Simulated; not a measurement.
# fcc Cu(111) / fcc Al(111) interface, two mixed layers, 2x2: specific resistance, part 2 of 2

What does intermixing do to the resistance of the fcc Cu(111) / fcc Al(111) interface, two mixed layers, 2x2? Experiment: current-perpendicular-to-plane resistances of sputtered multilayers at 4.2 K give 2AR = 2.15 ± 0.4 fΩ m² (J. Bass, CPP magnetoresistance of magnetic multilayers: a critical review, arXiv:1511.07387 (2015), Table 10). Those interfaces are textured, rough and intermixed over some layers.

unnamed code; plane-wave DFT, PBE, PAW files; ballistic transport by layer matching (Landauer), zero bias.

So far, transmission per spin nearest the Fermi level: step 2 (transmission: mixed layers, first draw) 2.75.

### Step 4. Transmission: mixed layers, second draw, draw 5

A second random filling shows the spread between draws.

This step: plane-wave DFT, PBE, PAW files; ballistic transport by layer matching (Landauer), zero bias.

System of this step: fcc Cu(111) / fcc Al(111) interface, two mixed layers, 2x2. The cell holds 72 atoms: 36 Cu and 36 Al. Its edges and angles: a = 5.419 Å, b = 5.419 Å, c = 40.199 Å, α = 90.0°, β = 90.0°, γ = 120.0°. It derives from Cu and Al. Regions: Cu, 36 atoms (34 Cu and 2 Al); Al, 36 atoms (2 Cu and 34 Al). The structure's axis is c.

Contents of input.yaml:

```yaml
crystal:
  lattice:
    - [5.4185097668, 0.0, 0.0]
    - [-2.7092548834, 4.6925671087, 0.0]
    - [0.0, 0.0, 40.199172872]
  atoms:
    - { symbol: Cu, position: [0.0, 0.0, 0.0248761337] }
    - { symbol: Cu, position: [0.0, 0.5, 0.0248761337] }
    - { symbol: Cu, position: [0.5, 0.0, 0.0248761337] }
    - { symbol: Cu, position: [0.5, 0.5, 0.0248761337] }
    - { symbol: Cu, position: [0.1666666667, 0.3333333333, 0.0710932686] }
    - { symbol: Cu, position: [0.1666666667, 0.8333333333, 0.0710932686] }
    - { symbol: Cu, position: [0.6666666667, 0.3333333333, 0.0710932686] }
    - { symbol: Cu, position: [0.6666666667, 0.8333333333, 0.0710932686] }
    - { symbol: Cu, position: [0.3333333333, 0.1666666667, 0.1173104034] }
    - { symbol: Cu, position: [0.3333333333, 0.6666666667, 0.1173104034] }
    - { symbol: Cu, position: [0.8333333333, 0.1666666667, 0.1173104034] }
    - { symbol: Cu, position: [0.8333333333, 0.6666666667, 0.1173104034] }
    - { symbol: Cu, position: [0.0, 0.0, 0.1635275382] }
    - { symbol: Cu, position: [0.0, 0.5, 0.1635275382] }
    - { symbol: Cu, position: [0.5, 0.0, 0.1635275382] }
    - { symbol: Cu, position: [0.5, 0.5, 0.1635275382] }
    - { symbol: Cu, position: [0.1666666667, 0.3333333333, 0.209744673] }
    - { symbol: Cu, position: [0.1666666667, 0.8333333333, 0.209744673] }
    - { symbol: Cu, position: [0.6666666667, 0.3333333333, 0.209744673] }
    - { symbol: Cu, position: [0.6666666667, 0.8333333333, 0.209744673] }
    - { symbol: Cu, position: [0.3333333333, 0.1666666667, 0.2559618079] }
    - { symbol: Cu, position: [0.3333333333, 0.6666666667, 0.2559618079] }
    - { symbol: Cu, position: [0.8333333333, 0.1666666667, 0.2559618079] }
    - { symbol: Cu, position: [0.8333333333, 0.6666666667, 0.2559618079] }
    - { symbol: Cu, position: [0.0, 0.0, 0.3021789427] }
    - { symbol: Cu, position: [0.0, 0.5, 0.3021789427] }
    - { symbol: Cu, position: [0.5, 0.0, 0.3021789427] }
    - { symbol: Cu, position: [0.5, 0.5, 0.3021789427] }
    - { symbol: Cu, position: [0.1666666667, 0.3333333333, 0.3483960775] }
    - { symbol: Cu, position: [0.1666666667, 0.8333333333, 0.3483960775] }
    - { symbol: Cu, position: [0.6666666667, 0.3333333333, 0.3483960775] }
    - { symbol: Cu, position: [0.6666666667, 0.8333333333, 0.3483960775] }
    - { symbol: Cu, position: [0.3333333333, 0.1666666667, 0.3946132123] }
    - { symbol: Al, position: [0.3333333333, 0.6666666667, 0.3946132123] }
    - { symbol: Al, position: [0.8333333333, 0.1666666667, 0.3946132123] }
    - { symbol: Cu, position: [0.8333333333, 0.6666666667, 0.3946132123] }
    - { symbol: Cu, position: [0.0, 0.0, 0.4501687679] }
    - { symbol: Al, position: [0.0, 0.5, 0.4501687679] }
    - { symbol: Al, position: [0.5, 0.0, 0.4501687679] }
    - { symbol: Cu, position: [0.5, 0.5, 0.4501687679] }
    - { symbol: Al, position: [0.1666666667, 0.3333333333, 0.5150627442] }
    - { symbol: Al, position: [0.1666666667, 0.8333333333, 0.5150627442] }
    - { symbol: Al, position: [0.6666666667, 0.3333333333, 0.5150627442] }
    - { symbol: Al, position: [0.6666666667, 0.8333333333, 0.5150627442] }
    - { symbol: Al, position: [0.3333333333, 0.1666666667, 0.5799567205] }
    - { symbol: Al, position: [0.3333333333, 0.6666666667, 0.5799567205] }
    - { symbol: Al, position: [0.8333333333, 0.1666666667, 0.5799567205] }
    - { symbol: Al, position: [0.8333333333, 0.6666666667, 0.5799567205] }
    - { symbol: Al, position: [0.0, 0.0, 0.6448506967] }
    - { symbol: Al, position: [0.0, 0.5, 0.6448506967] }
    - { symbol: Al, position: [0.5, 0.0, 0.6448506967] }
    - { symbol: Al, position: [0.5, 0.5, 0.6448506967] }
    - { symbol: Al, position: [0.1666666667, 0.3333333333, 0.709744673] }
    - { symbol: Al, position: [0.1666666667, 0.8333333333, 0.709744673] }
    - { symbol: Al, position: [0.6666666667, 0.3333333333, 0.709744673] }
    - { symbol: Al, position: [0.6666666667, 0.8333333333, 0.709744673] }
    - { symbol: Al, position: [0.3333333333, 0.1666666667, 0.7746386493] }
    - { symbol: Al, position: [0.3333333333, 0.6666666667, 0.7746386493] }
    - { symbol: Al, position: [0.8333333333, 0.1666666667, 0.7746386493] }
    - { symbol: Al, position: [0.8333333333, 0.6666666667, 0.7746386493] }
    - { symbol: Al, position: [0.0, 0.0, 0.8395326256] }
    - { symbol: Al, position: [0.0, 0.5, 0.8395326256] }
    - { symbol: Al, position: [0.5, 0.0, 0.8395326256] }
    - { symbol: Al, position: [0.5, 0.5, 0.8395326256] }
    - { symbol: Al, position: [0.1666666667, 0.3333333333, 0.9044266019] }
    - { symbol: Al, position: [0.1666666667, 0.8333333333, 0.9044266019] }
    - { symbol: Al, position: [0.6666666667, 0.3333333333, 0.9044266019] }
    - { symbol: Al, position: [0.6666666667, 0.8333333333, 0.9044266019] }
    - { symbol: Al, position: [0.3333333333, 0.1666666667, 0.9693205782] }
    - { symbol: Al, position: [0.3333333333, 0.6666666667, 0.9693205782] }
    - { symbol: Al, position: [0.8333333333, 0.1666666667, 0.9693205782] }
    - { symbol: Al, position: [0.8333333333, 0.6666666667, 0.9693205782] }
kpoints:
  mp_grid: { grid: [5, 5, 1] }
hamiltonian:
  xc: pbe
scf:
  occupations: { method: fermi_dirac, width: 0.1 }
output:
  transmission:
    leads: [[12, 16], [52, 56]]
    kmesh: [16, 16]
    e_range: [-0.06, 0.06]
    de: 0.04
  write_potential: true
  write_density: true
  volumetric_format: npy
```

Command:

```console
> dft run input.yaml --threads 4 --pin off --max-ram 15360MiB --backend cpu --events-out ev --progress --plain --runs-dir out
```

Numbers of over 12 decimals in the logs are rounded to 6 here.

What it wrote:

```text
[...]
Crystal: 72 atoms, lattice volume = 1022.133 Å³
Basis set: ecut = 420 eV, 19881 PW (Γ)
Bands: 476, of which v1, the nominal top of the filled ones, is band 396 counted from 1 (395 counted from 0)
Symmetry: 4 space group operations
[...]
k-points: 9 of 25 (time reversal used)
[...]
SCF iter   1: F=—  HF=-257852.676484 eV  |F-HF|=—  |Δ(HF+E_count)|=         —  Δρ=3.73e-3  dr2=1.06e1  ethr=1.77e-3  ⟨swp⟩=5.3  Hψ=16133  notcnv=0  defer=250
[...]
SCF iter  12: F=-257852.609150 eV  HF=-257852.609150 eV  |F-HF|=2.13e-8  |Δ(HF+E_count)|=   1.83e-9  Δρ=6.89e-7  dr2=1.85e-8  ethr=1.26e-11  ⟨swp⟩=10.4  Hψ=16447  notcnv=0
SCF 1 converged in 12 iterations: F = -257852.609150 eV  dr2 = 1.85e-8
[...]
transmission: 238 of 2336 steps passed
transmission: 470 of 2336 steps passed
[...]
transmission: 2336 of 2336 steps passed
SCF converged after 12 iterations
Free energy (F): -257852.609150 eV
[...]
Internal energy: -257851.820357 eV  (E = F + TS)
E sigma→0 (E₀):  -257852.214754 eV
Entropy (-TS):   -0.788793 eV (-10.955 meV/atom)
Fermi energy:    11.601237 eV
[...]
--- Band table (eV; the first three rows and the last of 9) ---
  k-point 0: bands = [... 392 lower, 10.7353, 10.7658, 10.8067, 11.0769, 11.0974, 11.1023, 11.1109, 11.1398, ... 76 higher]
  k-point 1: bands = [... 392 lower, 10.9714, 11.0032, 11.0522, 11.0862, 11.0918, 11.1844, 11.2627, 11.3093, ... 76 higher]
  k-point 2: bands = [... 392 lower, 11.5997, 11.7471, 11.7507, 11.8066, 11.8898, 11.9706, 11.9987, 12.1567, ... 76 higher]
  k-point 8: bands = [... 392 lower, 11.7063, 11.7197, 11.7372, 11.8006, 11.8051, 11.9572, 11.9864, 12.1281, ... 76 higher]
--- Transmission ---
  basis      : 223 plane waves across, 32 finite elements along
  points     : 73, standing for a mesh of 16 x 16
[...]
channels       : 3.718750e0 a spin
[...]
channels       : 4.738281e0 a spin
[...]
junction   : crystal 0 to crystal 1, 8.20 to 27.92 Å
    transmission   : 2.732206e0 a spin
[...]
```

It took 14 min on 4 threads of Arm Neoverse V1, shared host; peak memory 8.9 GiB; 54 min of CPU time.

This step gave:

| Quantity | Value |
| --- | --- |
| free energy | -257852.6092 eV |
| energy at zero smearing | -257852.2148 eV |
| Fermi energy | 11.60 eV |
| transmission per spin nearest the Fermi level | 2.732 |
| step of the lead's potential | 7.1 meV |

Per spin. The transmission, zone mean by energy, zero at the Fermi level:

```tsv
energy (eV)	transmission, zone mean
-0.0600	2.68
-0.0200	2.73
0.0200	2.73
0.0600	2.73
```

Over the solved energies the transmission per spin lies between 2.68 and 2.73, out of 3.68 channels of the lead on average (up to 3.72).

### Step 5. Resistance: mixed layers, second draw

This step: plane-wave DFT, PBE, PAW files; ballistic transport by layer matching (Landauer), zero bias; specific resistance of one interface, 1/T less the mean of the leads' 1/N.

This step gave:

- area resistance: 0.4184 fΩ m²
- T over the leads' mean channel count: 0.6422
- twice the interface resistance (2AR, or 2AR* for magnets): 0.8369 fΩ m²

Twice the interface resistance is 0.837 fΩ m² here, against 0.828 in the first run; 64.2 % of the two leads' mean channel count pass, 64.5 % before.

### Step 6. Outcome

| Quantity | Value |
| --- | --- |
| 2AR, mixed layers, first draw | 0.828 fΩ m² |
| 2AR, mixed layers, second draw | 0.837 fΩ m² |
| twice the interface resistance (2AR, or 2AR* for magnets), measured | 2.15 fΩ m² at 4.2 K (measured, sputtered multilayers; J. Bass, CPP magnetoresistance of magnetic multilayers: a critical review, arXiv:1511.07387 (2015), Table 10) |

One interface gives 2AR = 0.828 fΩ m² (mixed layers, first draw). The misfit of 11.3 % is shared out in plane at constant volume, which leaves both metals far from their own cubic or hexagonal shape; the values belong to these strained forms. The two draws give 0.83 and 0.84 fΩ m². Against the measured 2.15 fΩ m², mixed layers, first draw gives 0.828, a ratio of 0.39: a clear miss. A misfit of 11.3 % forced into one lattice distorts both Fermi surfaces, while real films relax by dislocations. The formula assumes diffuse scattering between interfaces; layers sit on ideal sites at each metal's own atomic volume.

[Logs are printed without paths, hosts, clocks, repeated set-up lines and the standing remarks that a program may print on its own settings, such as how far it seeks lower states.]

[Hosts, paths, dates, database ids (printed as entryN), source tags and the programs' standing remarks are cut or masked in the printed files.]
